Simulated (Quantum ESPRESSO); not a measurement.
The vibrational modes at Γ computed for GaN, space group F-43m.

Computed with Quantum ESPRESSO 7.5: DFT LDA, scalar-relativistic, plane waves, JTH PAW pseudopotentials. Run with cutoff 60 Ry, 12×12×12 k-mesh, fixed occupations, acoustic sum rule “simple”.

Unit eigenvectors of the mass-weighted matrix after the sum rule; no LO-TO term. Modes at Γ, with each element's share of the kinetic energy:

```
mode  frequency (cm⁻¹)  symmetry  Ga %  N %
   1               0.0  acoustic    83   17
   2               0.0  acoustic    83   17
   3               0.0  acoustic    83   17
   4             553.4        T2    17   83
   5             553.4        T2    17   83
   6             553.4        T2    17   83
```

Displacements in mode 4 (553.4 cm⁻¹), the largest set to 1:
```
Ga1  0.00 -0.20  0.00
N2   0.00  1.00  0.00
```

Question: What does this show?

The highest mode in this list at Γ, 553.4 cm⁻¹, is mostly motion of N (83 % of the kinetic energy). 2 atoms give 6 modes, of which three are translations at zero and 3 are optical. In the optical mode the centre of mass rests, so N takes the share M(Ga)/(M(N) + M(Ga)) = 83 % of the kinetic energy.

Measured cost of this study's runs, whether or not they are used above (LDA, GaN, 2 atoms, k-mesh 12×12×12, cutoff 60 Ry), on shared hosts:

| program | run | hardware | wall time |
| --- | --- | --- | --- |
| Quantum ESPRESSO's pw.x | SCF | 4 MPI ranks of AMD EPYC 9R14 (Zen 4) | 4.8 s |
| Quantum ESPRESSO's ph.x | phonons by linear response | 4 MPI ranks of AMD EPYC 9R14 (Zen 4) | 56 s |
| Quantum ESPRESSO's dynmat.x | zone-centre modes, IR and Raman | 1 thread of AMD EPYC 9R14 (Zen 4) | 0.62 s |

Each time is that of one step. Some steps read the files of earlier runs, which need not all be listed here.

[Host names and launcher messages were left out of these logs when they were recorded.]

[Logs are printed without paths, hosts, clocks, repeated set-up lines and the standing remarks that a program may print on its own settings, such as how far it seeks lower states.]

[Hosts, paths, dates, database ids (printed as entryN), source tags and the programs' standing remarks are cut or masked in the printed files.]
